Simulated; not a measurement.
# Electron–phonon scattering in CoPtO2 (R-3m)

Wanted: the electron–phonon coupling λ, α²F(ω) and the phonon-limited resistivity of CoPtO2 (R-3m), on meshes from cheap to dear.

Method: DFT PBE, scalar-relativistic, plane waves, PAW.

The experiments to compare with:

“Nearly-free electrons in a 5d delafossite oxide metal” (2015, arxiv:1510.02439) reports for PtCoO2, by four-probe a.c. transport (single crystal microstructured by focused ion beam): in-plane resistivity at 300 K (in-plane resistivity at room temperature) 2.1 μΩ cm.

**1. The starting structure**

Symmetry: R-3m, No. 166, trigonal system. The conventional cell has a = 2.825 Å, b = 2.825 Å, c = 17.818 Å, α = 90.00°, β = 90.00°, γ = 120.00°. Nearest to Co lie 6 O at 1.90 Å. Nearest to Pt lie 2 O at 2.00 Å. Nearest to O lie 3 Co at 1.90 Å and 1 Pt at 2.00 Å. Farther neighbours and most contacts between anions are not listed.

**2. Relaxing cell and atoms**

Lattice constant and positions set the bands and the force constants, so the cell is relaxed first.

The input, input.yaml:

```yaml
crystal:
  lattice:
    - [1.4122699173, 0.8153744169, 5.9393891094]
    - [-1.4122699173, 0.8153744169, 5.9393891094]
    - [0.0, -1.6307488338, 5.9393891094]
  atoms:
    - { symbol: Co, position: [0.5, 0.5, 0.5] }
    - { symbol: Pt, position: [0.0, 0.0, 0.0] }
    - { symbol: O, position: [0.88775597, 0.88775597, 0.88775597] }
    - { symbol: O, position: [0.11224403, 0.11224403, 0.11224403] }
kpoints:
  mp_grid: { grid: [12, 12, 12] }
hamiltonian:
  xc: pbe
scf:
  occupations: { method: gaussian, width: 0.1 }
output:
  forces: true
  stress: true
  eigenvalues: true
  write_density: true
  write_potential: true
  elf: true
  volumetric_format: npy
relax:
  adjacent_minimum: "off"
  f_tol: 0.005
  max_steps: 80
  cell: { stress_tol: 0.05 }
```

The run is started by

```
$ dft run input.yaml --threads 4 --pin off --max-ram 16384MiB --backend cpu --events-out ev --progress --plain --runs-dir out
```

Numbers of over 12 decimals in the logs are rounded to 6 here.

The program printed:

```text
basis.fft_grid_basis auto: the FFT boxes are laid along the combinations [[1, -1, 0], [0, 1, 0], [0, -1, 1]] of the cell's own vectors, 2.825, 6.159 and 2.825 Å long. The dense box has 20×45×20 points. Along the cell's own vectors, as sized, it would have 45×45×45, 5.06 times as many. Of the 12 symmetry operations that the crystal satisfies within crystal.symmetry.tolerance (time reversal apart; of a slab, those that [...]
Engine: dft, aarch64-unknown-linux-gnu
Pseudopotentials: kind: paw
Pseudopotential: Co, paw, valence charge 17, recommended cutoff 420 eV (normal), Co.paw
Pseudopotential: Pt, paw, valence charge 18, recommended cutoff 420 eV (normal), Pt.paw
Pseudopotential: O, paw, valence charge 6, recommended cutoff 420 eV (normal), O.paw
Functional definition: PBE
  parameter kappa = 0.804
  parameter beta = 0.066725
  exchange = pbe_x(kappa = kappa, mu = beta*pi^2/3)
  correlation = pbe_c(beta = beta)
Crystal: 4 atoms, lattice volume = 41.036 Å³
Basis set: ecut = 420 eV, 805 PW (Γ), FFT grids on a1−a2, a2, −a2+a3, exchange–correlation on 40×90×40 points (8 copies of the dense FFT grid, shifted against one another)
Bands: 29, of which v1, the nominal top of the filled ones, is band 24 counted from 1 (23 counted from 0)
Symmetry: 12 space group operations
Space group: R-3m (ITA 166), of the structure as read, at distance tolerance 3.4e-5 Å
k-points: 189 of 1728
Non-local potential: Co, projectors of the file, l = 0: 3, l = 1: 2, l = 2: 3, l = 3: 1
Non-local potential: Pt, projectors of the file, l = 0: 3, l = 1: 2, l = 2: 2, l = 3: 1
Non-local potential: O, projectors of the file, l = 0: 2, l = 1: 2, l = 2: 1
PAW form: soft (Blöchl's): semilocal exchange-correlation on the pseudo side does not see the compensation charge
PAW one-centre angular grid: Co, 590 points (default); XC on 64 Gauss nodes
PAW one-centre angular grid: Pt, 590 points (default); XC on 64 Gauss nodes
PAW one-centre angular grid: O, 110 points (default); XC on 64 Gauss nodes
Initial density: superposition of atomic densities (neutral atoms: chi_scale 0, normalization atom), corrected by the library's trained network
Initial wavefunctions: pseudopotential atomic-orbital guess
Functional: x = pbe(κ = 0.804, μ = 0.219515), c = pbe(β = 0.066725)
SCF iter   1: F=—  HF=-18782.403395 eV  |F-HF|=—  |Δ(HF+E_count)|=         —  Δρ=5.43e-3  dr2=1.07e-2  ethr=1.77e-3  ⟨swp⟩=6.1  Hψ=21619  notcnv=0
preconditioner: auto → Kerker (q_TF=auto, 2.791 Å⁻¹)  [metal: Δε(μ)=0.019 eV  Ē_g=10.767 eV  σ=0.100 eV  W_gap=0.11  n_scr=16 (ndim 8)  ℏωp=32.3 eV  f_vac=0.005  D(μ)=1.35/eV (n_scr^D=4)]
SCF iter   2: F=—  HF=-18782.403471 eV  |F-HF|=—  |Δ(HF+E_count)|=   7.53e-5  Δρ=2.76e-3  dr2=4.06e-3  ethr=2.28e-5  ⟨swp⟩=1.7  Hψ=7779  notcnv=0
SCF iter   3: F=—  HF=-18782.403218 eV  |F-HF|=—  |Δ(HF+E_count)|=   2.53e-4  Δρ=5.29e-4  dr2=4.78e-4  ethr=8.64e-6  ⟨swp⟩=1.0  Hψ=5306  notcnv=0
SCF iter   4: F=—  HF=-18782.403181 eV  |F-HF|=—  |Δ(HF+E_count)|=   3.72e-5  Δρ=3.84e-4  dr2=5.90e-5  ethr=1.02e-6  ⟨swp⟩=1.0  Hψ=5311  notcnv=0
SCF iter   5: F=—  HF=-18782.403104 eV  |F-HF|=—  |Δ(HF+E_count)|=   7.67e-5  Δρ=9.48e-5  dr2=1.03e-5  ethr=1.26e-7  ⟨swp⟩=2.0  Hψ=7796  notcnv=0
SCF iter   6: F=—  HF=-18782.403103 eV  |F-HF|=—  |Δ(HF+E_count)|=   8.17e-7  Δρ=4.04e-5  dr2=1.28e-6  ethr=2.19e-8  ⟨swp⟩=1.9  Hψ=8438  notcnv=0
SCF iter   7: F=-18782.403103 eV  HF=-18782.403103 eV  |F-HF|=1.65e-8  |Δ(HF+E_count)|=   9.81e-8  Δρ=9.70e-6  dr2=4.08e-8  ethr=2.13e-10  ⟨swp⟩=10.1  Hψ=37054  notcnv=0
SCF 1 converged in 7 iterations: F = -18782.403103 eV  dr2 = 4.08e-8
  greatest PAW one-centre occupation: 1.000 electrons in one spin orbital (limit 2), on the Co atom at site 0 (counted from 0), in its partial waves of l = 1
relax step   1: F+E_penalty+E_count = -18782.40310323 eV  Δ(F+E_penalty+E_count) = +0.000e0 eV  max|allowed force component| = 3.781e-2 eV/Å  Δτ_max = 0.0000 Å  P = +6.298 GPa  Ω = 41.036 Å³  (7 SCF iters, dr2 threshold 1.00e-7 eV, accepted)
Crystal: 4 atoms, lattice volume = 41.800 Å³
Basis set: ecut = 420 eV, 829 PW (Γ), FFT grids on a1−a2, a2, −a2+a3, exchange–correlation on 40×90×40 points (8 copies of the dense FFT grid, shifted against one another)
Initial density: handed on by an earlier stage of this run
Initial wavefunctions: those handed on with the density
iter 1 solved again at ethr=4.31e-5 eV; its pass at ethr=3.10e-3 eV (dr2=2.02e-2 eV) is discarded
SCF iter   1: F=—  HF=-18782.419267 eV  |F-HF|=—  |Δ(HF+E_count)|=         —  Δρ=5.66e-3  dr2=2.02e-2  ethr=4.31e-5  ⟨swp⟩=1.0  Hψ=24863  notcnv=0
preconditioner: auto → Kerker (q_TF=auto, 2.782 Å⁻¹)  [metal: Δε(μ)=0.006 eV  Ē_g=10.599 eV  σ=0.100 eV  W_gap=0.04  n_scr=16 (ndim 8)  ℏωp=32.0 eV  f_vac=0.006  D(μ)=1.38/eV (n_scr^D=4)]
SCF iter   2: F=—  HF=-18782.417948 eV  |F-HF|=—  |Δ(HF+E_count)|=   1.32e-3  Δρ=2.50e-3  dr2=6.15e-3  ethr=4.30e-5  ⟨swp⟩=1.0  Hψ=5481  notcnv=0
SCF iter   3: F=—  HF=-18782.417382 eV  |F-HF|=—  |Δ(HF+E_count)|=   5.66e-4  Δρ=7.12e-4  dr2=8.21e-4  ethr=1.31e-5  ⟨swp⟩=1.0  Hψ=5481  notcnv=0
SCF iter   4: F=—  HF=-18782.417317 eV  |F-HF|=—  |Δ(HF+E_count)|=   6.56e-5  Δρ=3.57e-4  dr2=6.40e-5  ethr=1.75e-6  ⟨swp⟩=1.0  Hψ=5481  notcnv=0
SCF iter   5: F=—  HF=-18782.417241 eV  |F-HF|=—  |Δ(HF+E_count)|=   7.62e-5  Δρ=1.46e-4  dr2=1.65e-5  ethr=1.36e-7  ⟨swp⟩=2.0  Hψ=9685  notcnv=0
SCF iter   6: F=—  HF=-18782.417240 eV  |F-HF|=—  |Δ(HF+E_count)|=   8.54e-7  Δρ=4.67e-5  dr2=2.14e-6  ethr=3.51e-8  ⟨swp⟩=1.0  Hψ=5481  notcnv=0
SCF iter   7: F=-18782.417239 eV  HF=-18782.417240 eV  |F-HF|=2.28e-7  |Δ(HF+E_count)|=   2.41e-7  Δρ=3.07e-5  dr2=2.97e-7  ethr=8.51e-10  ⟨swp⟩=9.8  Hψ=39882  notcnv=0
SCF 2 converged in 7 iterations: F = -18782.417239 eV  dr2 = 2.97e-7
relax step   2: F+E_penalty+E_count = -18782.41723935 eV  Δ(F+E_penalty+E_count) = -1.414e-2 eV  max|allowed force component| = 1.360e-1 eV/Å  Δτ_max = 0.0067 Å  P = +1.711 GPa  Ω = 41.800 Å³  energy of the carried Pulay correction = -3.332e-3 eV  (7 SCF iters, dr2 threshold 4.00e-7 eV, accepted)
Crystal: 4 atoms, lattice volume = 42.038 Å³
Basis set: ecut = 420 eV, 835 PW (Γ), FFT grids on a1−a2, a2, −a2+a3, exchange–correlation on 40×90×40 points (8 copies of the dense FFT grid, shifted against one another)
iter 1 solved again at ethr=3.82e-7 eV; its pass at ethr=3.10e-3 eV (dr2=1.80e-4 eV) is discarded
SCF iter   1: F=—  HF=-18782.418171 eV  |F-HF|=—  |Δ(HF+E_count)|=         —  Δρ=8.77e-4  dr2=1.61e-4  ethr=3.82e-7  ⟨swp⟩=2.0  Hψ=24822  notcnv=0
preconditioner: auto → Kerker (q_TF=auto, 2.780 Å⁻¹)  [metal: Δε(μ)=0.008 eV  Ē_g=10.551 eV  σ=0.100 eV  W_gap=0.05  n_scr=16 (ndim 8)  ℏωp=31.9 eV  f_vac=0.006  D(μ)=1.42/eV (n_scr^D=4)]
SCF iter   2: F=—  HF=-18782.418091 eV  |F-HF|=—  |Δ(HF+E_count)|=   8.02e-5  Δρ=4.27e-4  dr2=4.49e-5  ethr=3.42e-7  ⟨swp⟩=1.0  Hψ=5481  notcnv=0
SCF iter   3: F=—  HF=-18782.418089 eV  |F-HF|=—  |Δ(HF+E_count)|=   2.08e-6  Δρ=1.24e-4  dr2=7.15e-6  ethr=9.55e-8  ⟨swp⟩=2.7  Hψ=8331  notcnv=0
SCF iter   4: F=—  HF=-18782.418089 eV  |F-HF|=—  |Δ(HF+E_count)|=   4.48e-7  Δρ=4.58e-5  dr2=1.56e-6  ethr=1.52e-8  ⟨swp⟩=2.0  Hψ=7771  notcnv=0
SCF iter   5: F=—  HF=-18782.418089 eV  |F-HF|=—  |Δ(HF+E_count)|=   1.89e-7  Δρ=1.90e-5  dr2=4.51e-7  ethr=3.33e-9  ⟨swp⟩=2.2  Hψ=7695  notcnv=0
SCF iter   6: F=-18782.418089 eV  HF=-18782.418089 eV  |F-HF|=4.92e-8  |Δ(HF+E_count)|=   7.82e-9  Δρ=5.34e-6  dr2=4.60e-8  ethr=8.51e-10  ⟨swp⟩=8.1  Hψ=33075  notcnv=0
SCF 3 converged in 6 iterations: F = -18782.418089 eV  dr2 = 4.60e-8
relax step   3: F+E_penalty+E_count = -18782.41808925 eV  Δ(F+E_penalty+E_count) = -8.499e-4 eV  max|allowed force component| = 6.918e-2 eV/Å  Δτ_max = 0.0021 Å  P = +0.231 GPa  Ω = 42.038 Å³  energy of the carried Pulay correction = -4.359e-3 eV  (6 SCF iters, dr2 threshold 4.00e-7 eV, accepted)
[...]
relax step   4: F+E_penalty+E_count = -18782.41816105 eV  Δ(F+E_penalty+E_count) = -7.180e-5 eV  max|allowed force component| = 5.841e-3 eV/Å  Δτ_max = 0.0028 Å  P = +0.001 GPa  Ω = 42.068 Å³  energy of the carried Pulay correction = -4.489e-3 eV  (6 SCF iters, dr2 threshold 2.99e-7 eV, accepted)
[...]
relax step   5: F+E_penalty+E_count = -18782.41816858 eV  Δ(F+E_penalty+E_count) = -7.531e-6 eV  max|allowed force component| = 1.720e-4 eV/Å  Δτ_max = 0.0001 Å  P = +0.000 GPa  Ω = 42.067 Å³  energy of the carried Pulay correction = -4.484e-3 eV  (6 SCF iters, dr2 threshold 1.13e-8 eV, accepted)
[...]
relax step   6: F+E_penalty+E_count = -18782.42324330 eV  Δ(F+E_penalty+E_count) = -5.075e-3 eV  max|allowed force component| = 9.656e-4 eV/Å  Δτ_max = 0.0000 Å  P = +0.198 GPa  Ω = 42.067 Å³  stress off target by 2.23e-1 GPa  SCF on the basis re-selected at this cell (its energy is not comparable with the rows above)  (8 SCF iters)
[...]
relax step   7: F+E_penalty+E_count = -18782.42310968 eV  Δ(F+E_penalty+E_count) = +1.336e-4 eV  max|allowed force component| = 1.598e-4 eV/Å  Δτ_max = 0.0003 Å  P = +0.009 GPa  Ω = 42.104 Å³  energy of the carried Pulay correction = -1.607e-4 eV  (6 SCF iters, dr2 threshold 1.24e-7 eV, accepted)
iter 1 solved again at ethr=6.20e-8 eV; its pass at ethr=3.10e-3 eV (dr2=2.91e-5 eV) is discarded
SCF iter   1: F=—  HF=-18782.423328 eV  |F-HF|=—  |Δ(HF+E_count)|=         —  Δρ=1.07e-5  dr2=9.43e-9  ethr=6.20e-8  ⟨swp⟩=3.4  Hψ=35205  notcnv=0
preconditioner: auto → Kerker (q_TF=auto, 2.779 Å⁻¹)  [metal: Δε(μ)=0.008 eV  Ē_g=10.539 eV  σ=0.100 eV  W_gap=0.04  n_scr=16 (ndim 8)  ℏωp=31.9 eV  f_vac=0.006  D(μ)=1.43/eV (n_scr^D=4)]
SCF iter   2: F=—  HF=-18782.423264 eV  |F-HF|=—  |Δ(HF+E_count)|=   6.41e-5  Δρ=6.01e-6  dr2=7.43e-9  ethr=2.01e-11  ⟨swp⟩=3.0  Hψ=12880  notcnv=0
SCF iter   3: F=—  HF=-18782.423264 eV  |F-HF|=—  |Δ(HF+E_count)|=   1.74e-9  Δρ=2.42e-6  dr2=3.14e-9  ethr=1.58e-11  ⟨swp⟩=1.0  Hψ=5481  notcnv=0
SCF iter   4: F=—  HF=-18782.423264 eV  |F-HF|=—  |Δ(HF+E_count)|=  4.73e-11  Δρ=6.78e-7  dr2=5.93e-10  ethr=6.68e-12  ⟨swp⟩=1.0  Hψ=5481  notcnv=0
SCF iter   5: F=—  HF=-18782.423264 eV  |F-HF|=—  |Δ(HF+E_count)|=  5.09e-11  Δρ=4.86e-7  dr2=8.79e-11  ethr=1.26e-12  ⟨swp⟩=1.0  Hψ=5481  notcnv=0
SCF iter   6: F=-18782.423264 eV  HF=-18782.423264 eV  |F-HF|=3.27e-11  |Δ(HF+E_count)|=    0.00e0  Δρ=2.78e-7  dr2=3.00e-11  ethr=1.00e-12  ⟨swp⟩=5.9  Hψ=23156  notcnv=0
SCF 8 converged in 6 iterations: F = -18782.423264 eV  dr2 = 3.00e-11
relax step   8: F+E_penalty+E_count = -18782.42326422 eV  Δ(F+E_penalty+E_count) = -1.545e-4 eV  max|allowed force component| = 1.420e-4 eV/Å  Δτ_max = 0.0000 Å  P = +0.011 GPa  Ω = 42.104 Å³  stress off target by 1.46e-2 GPa  SCF on the basis re-selected at this cell (its energy is not comparable with the rows above)  (6 SCF iters)
basis re-selected at this cell: Δ(F+E_penalty+E_count) = -1.545e-4 eV, ΔP = +0.003 GPa vs the last step (what re-selecting the basis moved, of the pressure what is left beyond the Pulay correction that the steps carried, after the strain that the cell walked since its last selection, with what the two solves' SCF thresholds leave and, on support functions, any second-order correction that the steps lacked; it is no m [...]
SCF converged after 6 iterations
Free energy (F): -18782.423264 eV
Harris-Foulkes:  -18782.423264 eV  (|F-HF|=3.27e-11)
Internal energy: -18782.416091 eV  (E = F + TS)
E sigma→0 (E₀):  -18782.419677 eV
Entropy (-TS):   -0.007173 eV (-1.793 meV/atom)
Fermi energy:    16.057072 eV
--- Per-component energies (eV) ---
  E_band       = -496.199483
  E_kinetic    = 1436.141983
  E_local      = -5759.895900  (includes V_loc(G=0)·N_el)
  E_nonlocal   = 751.948061
  E_hartree    = 2305.933935
  E_xc         = -565.728040
  E_vxc        = -693.005373  (∫ρ·V_xc dr)
  E_paw        = -11282.871930  (= ΣΔE_a)
  E_vpaw       = -843.261402  (= ΣTr[D̂ρ^β])
  E_aug_tail   = 0.005012  (compensation charges beyond the density's cutoff)
  E_ewald      = -5667.949212
  E_smearing   = -0.007173  (= −TS)
  E_closure    = 0.000000  (closes the sum)
  Σ components = -18782.423264   (vs F -18782.423264, Δ=0.00e0)
--- Forces (eV/Å), atoms counted from 1 ---
  atom   1  Co    -0.00000000     0.00000000    -0.00000000
  atom   2  Pt     0.00000000     0.00000000    -0.00000000
  atom   3  O      0.00000000    -0.00000000    -0.00014196
  atom   4  O      0.00000000     0.00000000     0.00014196
  max |Σ_I F_I| component: 2.10e-30 eV/Å
--- Stress (GPa, compression-positive) ---
        0.014608       0.000000      -0.000000
        0.000000       0.014608      -0.000000
       -0.000000      -0.000000       0.004680
  P = ⅓ Tr σ = 0.0113 GPa (0.113 kbar)
--- Band table (eV; the first three rows and the last of 189) ---
  k-point 0: bands = [... 20 lower, 14.1206, 14.4239, 14.4239, 14.5470, 17.8249, 17.8249, 18.6353, 21.4736, ... 1 higher]
  k-point 1: bands = [... 20 lower, 14.1478, 14.4115, 14.5659, 14.5865, 17.6667, 17.7623, 18.7520, 21.8805, ... 1 higher]
  k-point 2: bands = [... 20 lower, 14.1435, 14.4412, 14.7321, 14.8805, 17.3259, 17.6047, 18.9997, 22.8756, ... 1 higher]
  k-point 188: bands = [... 20 lower, 14.2150, 15.1613, 15.2369, 15.2369, 17.4184, 17.4184, 19.8759, 20.4189, ... 1 higher]
--- Relaxed structure (6 steps of the walk, 6 accepted, 2 SCFs on fresh bases) ---
  F+E_penalty+E_count = -18782.42326422 eV   max|allowed force component| = 1.420e-4 eV/Å   (the final SCF, on the basis selected at the relaxed cell)
  cell:  # Å, volume = 42.1043 Å³
    - [1.426413, 0.823540, 5.973734]
    - [-1.426413, 0.823540, 5.973734]
    - [0, -1.647079, 5.973734]
  atoms:
    - { symbol: Co, position: [0.5, 0.5, 0.5] }
    - { symbol: Pt, position: [0, 0, 0] }
    - { symbol: O, position: [0.887636, 0.887636, 0.887636] }
    - { symbol: O, position: [0.112364, 0.112364, 0.112364] }
```

The job ended after 23 s (4 threads of Arm Neoverse V2, shared host; peak memory 0.53 GiB).

This run has no spin polarisation although its electron count is odd.

Step by step:

```
step  energy less that of the first step (eV)  largest force component (eV/Å)  pressure (GPa)  volume (Å³)
   1                                   0.0000                          0.0378            6.30        41.04
   2                                  -0.0141                          0.1360            1.71        41.80
   3                                  -0.0150                          0.0692            0.23        42.04
   4                                  -0.0151                          0.0058            0.00        42.07
   5                                  -0.0151                          0.0002            0.00        42.07
  6*                                  -0.0201                          0.0010            0.20        42.07
   7                                  -0.0200                          0.0002            0.01        42.10
  8*                                  -0.0202                          0.0001            0.01        42.10
```

Relaxation steps marked * repeat the geometry before them on a plane-wave basis chosen anew for their cell, so energy and pressure can jump there.

The run keeps the 12 symmetry operations that it works with, so distortions that break them were not tested.

```
conventional cell, symmetrised  before   after  change
                         a (Å)   2.825   2.853  +1.0 %
                         b (Å)   2.825   2.853  +1.0 %
                         c (Å)  17.818  17.921  +0.6 %
              volume (Å³/atom)   10.26   10.53  +2.6 %
```

This step gave:

```
pressure          : 0.01130 GPa
volume per atom   : 10.53 Å³
metallic on mesh  : yes
gap on the k-mesh : 0 eV
```

ELF in the ac plane of the conventional cell at fractional y = 0.000, with atoms of Co and Pt and O within 0.2 Å of it. It is the smooth field of the valence electrons, not physical close to the nuclei.

Ten even steps from '_' (0.02) to '@' (0.80), each cell a mean:
```
********==--::::::--==******
****++==::..____....--==++**
**##@@@@**--..__..--##@@@@##
******==::....::....--++****
______..::::------::....____
______..--++******==::..____
____......::::::::::......__
::::::----====++====----::::
::::::----========----::::::
______....::::--::::....____
::....::--++**##**++::....::
@@%%**--::::::--::::::--**@@
%%##==::::::====--::::::++##
........--++******==--......
____......::::::::::......__
::::::----==========----::::
::::::----==========--::::::
______....::::--::::....____
______..--++**##**++--..____
..........::::::::::........
##%%%%**--::......::==##%%##
##%%@@%%**--..__..--##@@@@##
++++==--::..........::====++
######**==----------++**####
```
Columns run along a (2.9 Å), rows up along c (17.9 Å), edges of the conventional cell, whose origin can differ from the input's. Atoms in or near the plane, at fractional coordinates: Co at (0.00, 0.50), Pt at (0.00, 0.00), O at (0.00, 0.89), O at (0.00, 0.11).

Electrostatic potential energy in the ac plane of the conventional cell at fractional y = 0.000, with atoms of Co and Pt and O within 0.2 Å of it. With pseudopotentials it is smooth inside the atoms' cores, unlike the true potential.

Values in eV, 24 rows by 14 columns, each cell a mean:
```
-41 -39 -33 -18   0  11  16  17  15  10  -4 -23 -35 -40
 -3   0   7  14  16  18  19  19  19  18  16  12   5  -1
-38 -31 -20   1  15  17  17  17  17  16  13  -5 -22 -33
 -2   1   6  12  12   8   5   3   5   9  12  11   5   0
 18  18  17  16  13  10   7   5   7  11  14  16  17  18
 19  19  19  18  18  17  16  16  16  17  18  19  19  19
 19  19  19  18  17  16  15  15  15  16  17  18  19  19
 18  18  16  13   8   2  -4  -6  -3   3  10  14  16  18
 18  18  17  14  11   6   1  -1   2   7  12  15  17  18
 19  19  19  18  18  17  17  16  17  17  18  19  19  19
  7   9  11  14  16  17  17  16  16  16  16  14  11   8
-40 -39 -31 -14   3  12  15  16  15  11   0 -19 -33 -39
-32 -30 -22  -7   7  13  15  16  15  13   4 -11 -24 -31
 14  14  16  17  17  17  17  17  17  17  17  16  15  14
 19  19  19  18  17  16  15  15  15  16  17  18  19  19
 18  18  16  13   8   2  -4  -6  -3   3  10  14  16  18
 18  18  17  14  10   6   1  -1   2   7  12  15  17  18
 19  19  19  19  18  17  17  16  17  17  18  19  19  19
 19  19  19  18  17  16  15  15  16  17  17  18  19  19
 17  17  16  15  12   8   4   2   4   9  13  15  17  17
-14 -10  -2   9  13  10   8   7   9  11  12   7  -3 -11
-33 -27 -15   4  16  17  18  18  18  18  14  -1 -18 -29
 -6  -3   4  11  15  17  18  19  18  17  14   9   3  -4
-45 -44 -41 -27  -5   9  15  16  14   7 -10 -32 -42 -44
```
Columns run along a (2.9 Å; values clipped at the 3rd and 97th percentile), rows up along c (17.9 Å), edges of the conventional cell, whose origin can differ from the input's. Atoms in or near the plane, at fractional coordinates: Co at (0.00, 0.50), Pt at (0.00, 0.00), O at (0.00, 0.89), O at (0.00, 0.11).

[end of part 1 of 4]

[Logs are printed without paths, hosts, clocks, repeated set-up lines and the standing remarks that a program may print on its own settings, such as how far it seeks lower states.]

[Hosts, paths, dates, database ids (printed as entryN), source tags and the programs' standing remarks are cut or masked in the printed files.]
